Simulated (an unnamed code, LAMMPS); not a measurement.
## Amorphous Ga2O3 (100 atoms): a reference run and its variants

Density of this cell: 6.12 g/cm³. The cell holds 100 atoms: 40 Ga and 60 O. Its edges and angles: a = 10.056 Å, b = 10.056 Å, c = 10.056 Å, α = 90.0°, β = 90.0°, γ = 90.0°. 100 atoms (40 Fe, 60 O) placed at random at 4.44 g/cm³, melted at 5000 K for 10 ps at fixed volume with the Morse and Coulomb pair potential with partial charges (Pedone, Malavasi, Menziani, Cormack and Segre, J. Phys. Chem. B 110, 11780 (2006)). Quenched from 5000 K to 300 K at 200 K/ps and fixed volume, held 10 ps at zero pressure, then minimised at fixed cell. Then Fe was replaced by Ga and the cell scaled by 1.003 (the potential has no terms for the new elements, so the cell is a start for a DFT relaxation).

Geometry: as in the input.

Reference run: Kohn-Sham DFT, PBE, PAW (set soft_2), plane waves (unnamed code), cutoff 420 eV, Γ point, fixed occupations.

```
r.m.s. force component                           : 0.3685 eV/Å
pressure                                         : 4.55 GPa
gap (highest filled to lowest empty level) : 1.532 eV
SCF cycles                                       : 9
time                                             : 25 s on 4 threads of Arm Neoverse V2, shared host
```

**Question.** The same geometry is run again with each of these changes. How far do the results move, and how long does each run take?
- functional HSE06
- functional r2SCAN (500 eV)
- functional LDA
- functional PBE0
- functional PBEsol
- crystal.symmetry.detect = false

Differences are against the plane-wave reference (Kohn-Sham DFT, PBE, PAW (set soft_2), plane waves), whose r.m.s. force component is 0.369 eV/Å. Times are for 4 threads of Arm Neoverse V2, shared host. The reference's time includes grids, which some other runs skip.

| run | Δ force, r.m.s. (meV/Å) | share of r.m.s. force (%) | Δ pressure (GPa) | Δ gap (eV) | cycles | time | host memory (GiB) |
| --- | --- | --- | --- | --- | --- | --- | --- |
| reference | - | - | - | - | 9 | 25 s | 1.7 |
| functional HSE06 | 114 | 31.0 | -9.02 | 1.74 | 20 | 6.5 min | 4.4 |
| functional r2SCAN (500 eV) | 87.9 | 23.8 | -8.70 | 0.620 | 10 | 48 s | 3.1 |
| functional LDA | 104 | 28.2 | -13.6 | -0.0836 | 10 | 23 s | 1.6 |
| functional PBE0 | 115 | 31.2 | -9.16 | 2.48 | 20 | 6.7 min | 4.3 |
| functional PBEsol | 42.6 | 11.5 | -7.20 | -0.0699 | 10 | 24 s | 1.7 |
| crystal.symmetry.detect = false | 0 | 1.0e-4 | 0 | 0 | 9 | 23 s | 1.7 |

Among the changes of functional, dispersion, potentials or spin set against this reference, functional PBE0 moves the forces most, by 115 meV/Å r.m.s. (31 %). The setting crystal.symmetry.detect = false changes forces by 0 meV/Å r.m.s. The gap changes by +1.74 eV with HSE06. 

[Logs are printed without paths, hosts, clocks, repeated set-up lines and the standing remarks that a program may print on its own settings, such as how far it seeks lower states.]

[Hosts, paths, dates, database ids (printed as entryN), source tags and the programs' standing remarks are cut or masked in the printed files.]
